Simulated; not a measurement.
Te2W sheet (P-6m2):

```
W Te
1.0
     3.55832    0.00000    0.00000
    -1.77916    3.08159    0.00000
     0.00000    0.00000   18.63000
W Te
1 2
Direct
  0.66667 0.33333 0.50000
  0.00000 0.00000 0.59734
  0.00000 0.00000 0.40266
```

Problem. How large are the leading components of χ(2) far below the gap, by density functional theory with PBE, without spin-orbit coupling?

Solution. By program:

```json
{"component": "xxy", "unnamed code, PBE, with local fields (nm·pm/V)": "19.2"}
{"component": "yyy", "unnamed code, PBE, with local fields (nm·pm/V)": "19.2"}
```

Sizes are given without sign. The space group P-6m2 has no centre of inversion. A semilocal gap that is too small makes χ(2) too large.

Note: cells built here by substitution need not match a known phase.

Measured cost of the runs behind these results (PBE, Te2W, 3 atoms, k-mesh 9×9×1, cutoff 420 eV), all on 4 threads of Intel Xeon Platinum 8488C (Sapphire Rapids), shared host:

| run | wall time |
| --- | --- |
| cell relaxation | 18 s |
| SCF and bands | 4.1 s |
| dielectric response | 13 min |

[Logs are printed without paths, hosts, clocks, repeated set-up lines and the standing remarks that a program may print on its own settings, such as how far it seeks lower states.]
